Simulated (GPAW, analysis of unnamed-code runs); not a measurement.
**A hop of Be in Be2C (Fm-3m), charge −2 (GPAW)**

Wanted: path and barrier of a jump of Be in Be2C (Fm-3m) at charge −2. The case: V_Be hop (2.2 Å), in a cell of 48 host atoms with 1 Be taken out.

Calculated with GPAW 26.7.0; GPAW plane-wave PAW DFT, PBE; nudged elastic band between two relaxed defect structures at fixed charge in a uniform background.

### 1. The starting structure

The cell holds 47 atoms: 31 Be and 16 C. Cell: a = 7.531 Å, b = 7.531 Å, c = 7.531 Å, α = 109.5°, β = 109.5°, γ = 109.5°. It derives from Be2C (space group Fm-3m). Nearest the centre at fractional (0.250, 0.625, 0.625): Be23 at 1.10 Å, C43 at 1.51 Å, C34 at 1.51 Å, Be4 at 2.41 Å, Be8 at 2.42 Å, Be27 at 2.42 Å, Be18 at 2.42 Å, Be3 at 2.43 Å. The cell carries charge −2.

The cell's shortest repeat is 7.5 Å.

### 2. Relaxation of the start point, charge −2

The ends come first: from an unrelaxed start the top is counted from too high an energy, and the barrier comes out too low. Small random displacements break the symmetry of the ideal sites, so that the defect can distort if it gains by it. The charge of −2 is set by the electron count, and a uniform background keeps the cell neutral.

run.py reads:

```python
import numpy as np
from ase.io import read, write
from ase.parallel import parprint, world
from gpaw import GPAW, PW
from ase.optimize import BFGS

atoms = read('POSCAR')
calc = GPAW(mode=PW(520),
            xc='PBE',
            kpts={'size': (1, 1, 1), 'gamma': True},
            charge=-2,
            occupations={'name': 'fermi-dirac', 'width': 0.001},
            nbands=72,
            convergence={'density': 1e-05, 'forces': 0.001},
            maxiter=150,
            symmetry='off',
            txt='gpaw.txt')
atoms.calc = calc
opt = BFGS(atoms, trajectory='relax.traj', logfile='-')
done = opt.run(fmax=0.02, steps=80)
parprint('Converged:', done)
energy = atoms.get_potential_energy()
forces = atoms.get_forces()
parprint(f'Energy: {energy:.6f} eV, largest force {np.linalg.norm(forces, axis=1).max():.4f} eV/A')
calc.write('gs.gpw')
write('final.xyz', atoms)
for s in range(calc.get_number_of_spins()):
    parprint('Levels (eV), spin', s, calc.get_eigenvalues(kpt=0, spin=s)[-16:].round(3))
```

POSCAR reads:

```
Be C 
 1.0000000000000000
    -4.3478587242485922    4.3478587242485887    4.3478587242485762
     4.3478587242485851   -4.3478587242486029    4.3478587242485762
     4.3478587242485940    4.3478587242486135   -4.3478587242485762
 Be  C  
  31  16
Direct
  0.0008616673122691  0.0045098443106620  0.2510255505621943
  0.0046068588138153  0.2536939216212846  0.0028154281733289
  0.0011833971253709  0.5046415953147102  0.7525390602010438
 -0.0002795891898127  0.7461435973560526  0.5005026313285782
  0.2544134099196101  0.0004184067199326  0.0014065842989573
  0.2486953495589572  0.2529821245719973  0.7488289886693619
  0.2537586419936296  0.7521618851031366  0.2544994793479112
  0.5007792535035658 -0.0015890827926269  0.7531919462058176
  0.4995768851040590  0.2501941716029689  0.4959734846208856
  0.4965601744713561  0.4954894746565632  0.2483790871232464
  0.5037407206353364  0.7542035757183997  0.0039527361393975
  0.7505445971946842  0.0027964009366362  0.5042773412293358
  0.7523036347765362  0.2512524542898512  0.2546957666020901
  0.7458668443391046  0.4959437933718955 -0.0017487980700739
  0.7540563203586215  0.7501473309160236  0.7500760219751397
  0.0004062029263802 -0.0031412089303771  0.7515003972101383
 -0.0032698943458147  0.2495748420566011  0.4960405595841335
  0.0016856592129725  0.5047073626790851  0.2529678157591047
 -0.0027853812288187  0.7473905699534700 -0.0048612054318264
  0.2505491322954034 -0.0039226293836156  0.4989738092628447
  0.2545195069750698  0.2537888118282244  0.2531868425294051
  0.2465614079627511  0.5011218768845055 -0.0016732416255554
  0.2538060829188433  0.7545452914528232  0.7527032660312650
  0.4972046595997169  0.0015408003964349  0.2513096128210758
  0.5021133956015743  0.2508214942716176  0.0045620041286672
  0.5047357086322873  0.5015545860991424  0.7515218265293382
  0.5010886799466899  0.7530430798377207  0.5044642671718078
  0.7462858618473093  0.0000409218652902  0.0006386854649594
  0.7479625010368238  0.2468520703272416  0.7512835770178911
  0.7487981517463758  0.4960155763436828  0.4960962157817659
  0.7466143392787129  0.7497587745454106  0.2462701382126805
  0.0000201096303054  0.0001043942332537 -0.0039411587655041
 -0.0021275248739654  0.2525678978821045  0.7512091798085754
  0.0036833678531305  0.5010205630295754  0.4990728540063125
 -0.0006731958117133  0.7473682114817179  0.2521975893219672
  0.2495370872526587  0.0019430452290245  0.7538880541871306
  0.2496367107887401  0.2459199280974296  0.5000264198722605
  0.2512100221506567  0.5011686375845221  0.2469704159502097
  0.2517763629826954  0.7505174515415213 -0.0029291667549136
  0.5029657981684377  0.0048047390102893  0.5021460645742892
  0.5004788483393824  0.2536195475855736  0.2490079262811541
  0.4955144339180410  0.4964096074213783 -0.0017744033136136
  0.4954449029798634  0.7467710923813182  0.7462950901071737
  0.7468400790738615 -0.0042527139480014  0.2492212067015237
  0.7478107984600888  0.2461118776451276  0.0003696407264511
  0.7469133047154892  0.4971349686068780  0.7508383625630262
  0.7477915919973875  0.7454658407175537  0.4962824543513344
```

Run with:

```console
$ OMP_NUM_THREADS=1 mpirun -n 8 gpaw python run.py > stdout
```

The program printed:

```text
[shortened: banners, details of potentials and solvers, and blank lines are left out]
Input parameters:
  mode=PW(ecut=520.0),
  charge=-2,
  convergence={'density': 1e-05, 'forces': 0.001},
  kpts=MonkhorstPack(size=(1, 1, 1), gamma=True),
  maxiter=150,
  nbands=72,
  occupations=Occupations(name='fermi-dirac', width=0.001),
  symmetry=Symmetry(point_group=False, time_reversal=False),
  xc=XC(name='PBE')
Atoms  # Å, Bohr magnetons
|    | symbol |         x |         y |         z |    initial magnetic moments |
|  0 |     Be |  1.107285 |  1.075562 | -1.068069 | ( 0.0000,  0.0000,  0.0000) |
|  1 |     Be |  1.095236 | -1.070754 |  1.110814 | ( 0.0000,  0.0000,  0.0000) |
|  2 |     Be |  5.460899 |  1.082968 | -1.072678 | ( 0.0000,  0.0000,  0.0000) |
|  3 |     Be |  5.421457 | -1.069228 |  1.066797 | ( 0.0000,  0.0000,  0.0000) |
|  4 |     Be | -1.098219 |  1.110450 |  1.101857 | ( 0.0000,  0.0000,  0.0000) |
|  5 |     Be |  3.274441 |  3.237164 | -1.074580 | ( 0.0000,  0.0000,  0.0000) |
|  6 |     Be |  3.273515 | -1.060459 |  3.267073 | ( 0.0000,  0.0000,  0.0000) |
|  7 |     Be |  1.090546 |  5.458999 | -1.104364 | ( 0.0000,  0.0000,  0.0000) |
[...]
Unit cell  # Å
| periodic |         x |         y |         z |  lengths |     angles |
|      yes | -4.347859 |  4.347859 |  4.347859 | 7.530712 | 109.471221 |
|      yes |  4.347859 | -4.347859 |  4.347859 | 7.530712 | 109.471221 |
|      yes |  4.347859 |  4.347859 | -4.347859 | 7.530712 | 109.471221 |
Number of symmetries: 1
|   | kind |            matrix            |
| 0 |  E   |  1, 0, 0,  0, 1, 0,  0, 0, 1 |
BZ-sampling:
  Number of BZ points: 1
  Number of IBZ points: 1
  Monkhorst-Pack size: [1, 1, 1]
  Monkhorst-Pack shift: [0, 0, 0]
K-points  # in reciprocal-cell coordinates
|   |                                coordinates |     weight |
| 0 | (  0.00000000,   0.00000000,   0.00000000) | 1.00000000 |
Plane wave coefficients: 4391
Cutoff: 520.0 eV
Spin-components: 1 (collinear spins)
Bands:           72
Projectors:      173
Spin-degeneracy: 2
Datatype:        float64
Density:
  Valence electrons: 126.0
  Components: 1
  Grid points: [40 40 40]
  Charge: -2.0  # |e|
Potential:
  Grid points: [40 40 40]
species:
  Be:
    valence: 2
    | kind |    occ | energy [eV] | rcut [Å] |
    |   2s |  2.000 |      -5.610 |    0.794 |
    |   2p |  0.000 |      -2.018 |    0.794 |
    |    s |        |      21.602 |    0.794 |
    Using partial waves for Be as LCAO basis
  C:
    valence: 4
    | kind |    occ | energy [eV] | rcut [Å] |
    |   2s |  2.000 |     -13.751 |    0.635 |
    |   2p |  2.000 |      -5.284 |    0.635 |
    |    s |        |      13.461 |    0.635 |
    |    p |        |      21.927 |    0.635 |
    |    d |        |       0.000 |    0.635 |
    Using partial waves for C as LCAO basis
Reference energy: -28785.784030  # eV
eigensolver:
  Converge bands: occupied
  niter=2
density mixing:
  MSR1-Mixer
  Pratt-step length: 0.05
  Old densities: 10
  SVD Regularization: 0.005
  Good broyden scale: 1.0
  Trust region scale: 1.0
  Backstep threshold: 4.0
  History deletion threshold: 6.0
  Fourier metric: weight=20.0, sigma=0.015
occupation numbers:
  Fermi-Dirac:
    width: 0.0010  # eV
poisson solver:
  ecut: 4160.0  # eV
  uniform background charge: -2.0  # electrons
xc functional:
Initialization done in: 1.285 s
convergence criteria:
maximum number of iterations: 150
SCF iterations
|iter     | |      energy | eigst |  dens |force |
|iter:   1| | -262.209433 | +0.04 |       |      |
|iter:   2| | -259.012554 | -1.78 | -0.69 |      |
|iter:   3| | -248.302803 | -0.58 | -0.73 |      |
|iter:   4| | -248.365112 | -1.85 | -1.34 |      |
|iter:   5| | -248.392482 | -2.28 | -1.75 |      |
|iter:   6| | -248.368994c| -2.90 | -2.07 |      |
|iter:   7| | -248.369482c| -4.25 | -2.94 |      |
|iter:   8| | -248.369504c| -5.46 | -3.31 |      |
|iter:   9| | -248.369508c| -6.21 | -3.65 |      |
|iter:  10| | -248.369507c| -7.10 | -4.30 |      |
|iter:  11| | -248.369507c| -7.90c| -4.63 |      |
|iter:  12| | -248.369507c| -8.13c| -5.17c|      |
|iter:  13| | -248.369507c| -8.66c| -5.64c|-3.80c|
Converged in 13 steps
SCF loop duration: 3.695 s (0.284 s/step)
Energy contributions relative to reference atoms: (reference = -28785.784030)
Energy contributions:
  Kinetic:         272.856406
  Coulomb:        -164.209273
  Zero:             -1.535307
  External:          0.000000
  Xc:             -355.481334
  Entropy:          -0.000000
  Spinorbit:         0.000000
  Free energy:    -248.369507
  Extrapolated:   -248.369507
dipole moment: (-14.371633, 20.643205, -46.426937)  # |e|*Ang
Fermi level: 9.161
Eigenvalues  # (at kpt = [0.000, 0.000, 0.000])
| band index |      eig [eV] | occ [0-2] |
|          0 |        -6.611 |     2.000 |
[...]
Gap: 0.845 eV
Transition (v -> c):
  (s=0, k=0, n=63, [0.00, 0.00, 0.00]) -> (s=0, k=0, n=64, [0.00, 0.00, 0.00])
No difference between direct/indirect transitions
Forces  # eV/Ang
|        x |        y |        z |
|  0.08724 |  0.60889 |  0.27538 |  # Be   0
|  0.40794 |  0.27712 |  0.09145 |  # Be   1
| -0.83049 | -0.35908 |  0.28164 |  # Be   2
| -0.17680 |  0.15846 | -0.18717 |  # Be   3
|  0.15200 | -0.33847 | -0.14452 |  # Be   4
| -0.48265 | -0.18265 |  0.24169 |  # Be   5
| -0.56472 |  0.13699 | -0.48765 |  # Be   6
| -0.25093 |  0.11333 | -0.29974 |  # Be   7
[...]
Atoms  # Å, Bohr magnetons
|    | symbol |         x |         y |         z |    initial magnetic moments |
|  0 |     Be |  1.108532 |  1.084260 | -1.064135 | ( 0.0000,  0.0000,  0.0000) |
|  1 |     Be |  1.101064 | -1.066795 |  1.112121 | ( 0.0000,  0.0000,  0.0000) |
|  2 |     Be |  5.449035 |  1.077839 | -1.068654 | ( 0.0000,  0.0000,  0.0000) |
|  3 |     Be |  5.418932 | -1.066964 |  1.064123 | ( 0.0000,  0.0000,  0.0000) |
|  4 |     Be | -1.096047 |  1.105615 |  1.099793 | ( 0.0000,  0.0000,  0.0000) |
|  5 |     Be |  3.267546 |  3.234555 | -1.071127 | ( 0.0000,  0.0000,  0.0000) |
|  6 |     Be |  3.265447 | -1.058502 |  3.260106 | ( 0.0000,  0.0000,  0.0000) |
|  7 |     Be |  1.086961 |  5.460618 | -1.108646 | ( 0.0000,  0.0000,  0.0000) |
[...]
Unit cell  # Å
| periodic |         x |         y |         z |  lengths |     angles |
|      yes | -4.347859 |  4.347859 |  4.347859 | 7.530712 | 109.471221 |
|      yes |  4.347859 | -4.347859 |  4.347859 | 7.530712 | 109.471221 |
|      yes |  4.347859 |  4.347859 | -4.347859 | 7.530712 | 109.471221 |
Initialization done in: 0.217 s
[...]
Gap: 1.110 eV
[...]
Forces  # eV/Ang
|        x |        y |        z |
[...]
SCF iterations
|iter     | |      energy | eigst |  dens |force |
[...]
Converged in 10 steps
[...]
Energy contributions relative to reference atoms: (reference = -28785.784030)
Energy contributions:
  Kinetic:         275.925609
  Coulomb:        -167.680108
  Zero:             -1.532122
  External:          0.000000
  Xc:             -356.636199
  Entropy:          -0.000000
[...]
Free energy:    -249.922820
  Extrapolated:   -249.922820
[...]
Fermi level: 9.161
[...]
| band index |      eig [eV] | occ [0-2] |
[...]
Gap: 1.109 eV
[...]
Forces  # eV/Ang
|        x |        y |        z |
[...]
SCF iterations
|iter     | |      energy | eigst |  dens |force |
[...]
Converged in 11 steps
[...]
Energy contributions relative to reference atoms: (reference = -28785.784030)
Energy contributions:
  Kinetic:         274.221617
  Coulomb:        -166.495461
  Zero:             -1.527412
  External:          0.000000
  Xc:             -356.258713
  Entropy:          -0.000000
[...]
Free energy:    -250.059970
  Extrapolated:   -250.059970
[...]
Fermi level: 9.161
[...]
| band index |      eig [eV] | occ [0-2] |
[...]
Gap: 1.098 eV
[...]
Forces  # eV/Ang
|        x |        y |        z |
[...]
SCF iterations
|iter     | |      energy | eigst |  dens |force |
[...]
Converged in 9 steps
[...]
Energy contributions relative to reference atoms: (reference = -28785.784030)
Energy contributions:
  Kinetic:         274.156199
  Coulomb:        -166.460572
  Zero:             -1.526652
  External:          0.000000
  Xc:             -356.238682
  Entropy:          -0.000000
[...]
Free energy:    -250.069706
  Extrapolated:   -250.069706
[...]
Fermi level: 9.161
[...]
| band index |      eig [eV] | occ [0-2] |
[...]
Gap: 1.096 eV
[...]
Forces  # eV/Ang
|        x |        y |        z |
[...]
SCF iterations
|iter     | |      energy | eigst |  dens |force |
[...]
Converged in 10 steps
[...]
Energy contributions relative to reference atoms: (reference = -28785.784030)
Energy contributions:
  Kinetic:         274.084800
  Coulomb:        -166.416349
  Zero:             -1.525464
  External:          0.000000
  Xc:             -356.224795
  Entropy:          -0.000000
[...]
Free energy:    -250.081807
  Extrapolated:   -250.081807
[...]
Fermi level: 9.161
[...]
| band index |      eig [eV] | occ [0-2] |
[...]
Gap: 1.093 eV
[...]
Forces  # eV/Ang
|        x |        y |        z |
[...]
SCF iterations
|iter     | |      energy | eigst |  dens |force |
[...]
Converged in 9 steps
[...]
Energy contributions relative to reference atoms: (reference = -28785.784030)
Energy contributions:
  Kinetic:         274.057411
  Coulomb:        -166.390476
  Zero:             -1.525140
  External:          0.000000
  Xc:             -356.226768
  Entropy:          -0.000000
[...]
Free energy:    -250.084973
  Extrapolated:   -250.084973
[...]
Fermi level: 9.161
[...]
| band index |      eig [eV] | occ [0-2] |
[...]
Gap: 1.094 eV
[...]
Forces  # eV/Ang
|        x |        y |        z |
[...]
SCF iterations
|iter     | |      energy | eigst |  dens |force |
[...]
Converged in 9 steps
[...]
Energy contributions relative to reference atoms: (reference = -28785.784030)
Energy contributions:
  Kinetic:         274.044475
  Coulomb:        -166.375268
  Zero:             -1.525114
  External:          0.000000
  Xc:             -356.230030
  Entropy:          -0.000000
[...]
Free energy:    -250.085937
  Extrapolated:   -250.085937
[...]
Fermi level: 9.161
[...]
| band index |      eig [eV] | occ [0-2] |
[...]
Gap: 1.095 eV
[...]
Forces  # eV/Ang
|        x |        y |        z |
[...]
SCF iterations
|iter     | |      energy | eigst |  dens |force |
[...]
Converged in 8 steps
[...]
Energy contributions relative to reference atoms: (reference = -28785.784030)
Energy contributions:
  Kinetic:         274.045859
  Coulomb:        -166.374490
  Zero:             -1.525136
  External:          0.000000
  Xc:             -356.232575
  Entropy:          -0.000000
[...]
Free energy:    -250.086343
  Extrapolated:   -250.086343
[...]
Fermi level: 9.161
[...]
| band index |      eig [eV] | occ [0-2] |
[...]
Gap: 1.096 eV
[...]
Forces  # eV/Ang
|        x |        y |        z |
[...]
SCF iterations
|iter     | |      energy | eigst |  dens |force |
[...]
Converged in 8 steps
[...]
Energy contributions relative to reference atoms: (reference = -28785.784030)
Energy contributions:
  Kinetic:         274.062210
  Coulomb:        -166.386906
  Zero:             -1.525152
  External:          0.000000
  Xc:             -356.236925
  Entropy:          -0.000000
[...]
Free energy:    -250.086773
  Extrapolated:   -250.086773
[...]
Fermi level: 9.161
[...]
| band index |      eig [eV] | occ [0-2] |
[...]
Gap: 1.097 eV
[...]
Forces  # eV/Ang
|        x |        y |        z |
[...]
SCF iterations
|iter     | |      energy | eigst |  dens |force |
|iter:   1| | -250.087089c| -4.89 |       |      |
|iter:   2| | -250.087063c| -6.75 | -3.52 |      |
|iter:   3| | -250.086993c| -5.89 | -3.58 |      |
|iter:   4| | -250.086988c| -7.09 | -3.98 |      |
|iter:   5| | -250.086988c| -7.48c| -4.32 |      |
|iter:   6| | -250.086988c| -7.96c| -4.72 |      |
|iter:   7| | -250.086988c| -8.62c| -5.34c|-1.70 |
|iter:   8| | -250.086988c| -9.25c| -5.88c|-3.59c|
Converged in 8 steps
SCF loop duration: 2.326 s (0.291 s/step)
Energy contributions relative to reference atoms: (reference = -28785.784030)
Energy contributions:
  Kinetic:         274.082081
  Coulomb:        -166.403571
  Zero:             -1.525140
  External:          0.000000
  Xc:             -356.240357
  Entropy:          -0.000000
  Spinorbit:         0.000000
  Free energy:    -250.086988
  Extrapolated:   -250.086988
dipole moment: (-5.917686, -39.093392, -21.020879)  # |e|*Ang
Fermi level: 9.161
Eigenvalues  # (at kpt = [0.000, 0.000, 0.000])
| band index |      eig [eV] | occ [0-2] |
|          0 |        -6.501 |     2.000 |
[...]
Gap: 1.098 eV
Transition (v -> c):
  (s=0, k=0, n=63, [0.00, 0.00, 0.00]) -> (s=0, k=0, n=64, [0.00, 0.00, 0.00])
No difference between direct/indirect transitions
Forces  # eV/Ang
|        x |        y |        z |
| -0.00326 |  0.00015 | -0.00341 |  # Be   0
|  0.00050 |  0.00032 | -0.00323 |  # Be   1
| -0.00098 | -0.00275 |  0.00019 |  # Be   2
| -0.00286 |  0.00129 | -0.00250 |  # Be   3
|  0.00085 | -0.00458 | -0.00070 |  # Be   4
| -0.00817 | -0.00460 |  0.00277 |  # Be   5
| -0.00595 |  0.00028 | -0.00406 |  # Be   6
| -0.00884 | -0.00352 | -0.00187 |  # Be   7
```

It took 40 s on 8 MPI ranks of Arm Neoverse V2, shared host; peak memory 2 GiB; 5.3 min of CPU time.

The steps of the relaxation:

```tsv
step	energy less that of the first step (eV)
0	0.0000
1	-0.7192
2	-1.4734
3	-1.5533
4	-1.6905
5	-1.7002
6	-1.7123
7	-1.7155
8	-1.7164
9	-1.7168
10	-1.7173
11	-1.7175
```

The atoms that moved most (Å):

```tsv
atom	dx	dy	dz	length
Be26	0.009	-0.175	-0.022	0.177
Be23	-0.169	-0.007	-0.026	0.171
Be18	-0.025	0.157	-0.016	0.160
Be27	-0.026	-0.010	-0.155	0.158
Be17	0.006	0.030	0.153	0.156
Be21	0.148	-0.016	-0.023	0.150
C43	0.074	0.085	0.079	0.138
C34	0.079	-0.069	-0.088	0.137
```

Neighbours of Be23 at the end:

```tsv
atom	distance (Å)
C43	1.843
C34	1.844
C39	1.961
C36	1.961
Be8	2.169
Be11	2.169
Be3	2.169
Be4	2.169
```

Read from the output:

```
highest filled level                                                                              : 8.531 eV
lowest empty level                                                                                : 9.628 eV
r.m.s. move of the farther half of the atoms                                                      : 0.02084 Å
largest move from the ideal geometry of this structure, a common shift of the far atoms taken out : 0.1604 Å
```

The relaxation gained 1.717 eV and ended with a largest force component of 0.016 eV/Å.

(Continued in part 2 of 3.)

[Logs are printed without paths, hosts, clocks, repeated set-up lines and the standing remarks that a program may print on its own settings, such as how far it seeks lower states.]

[Hosts, paths, dates, database ids (printed as entryN), source tags and the programs' standing remarks are cut or masked in the printed files.]
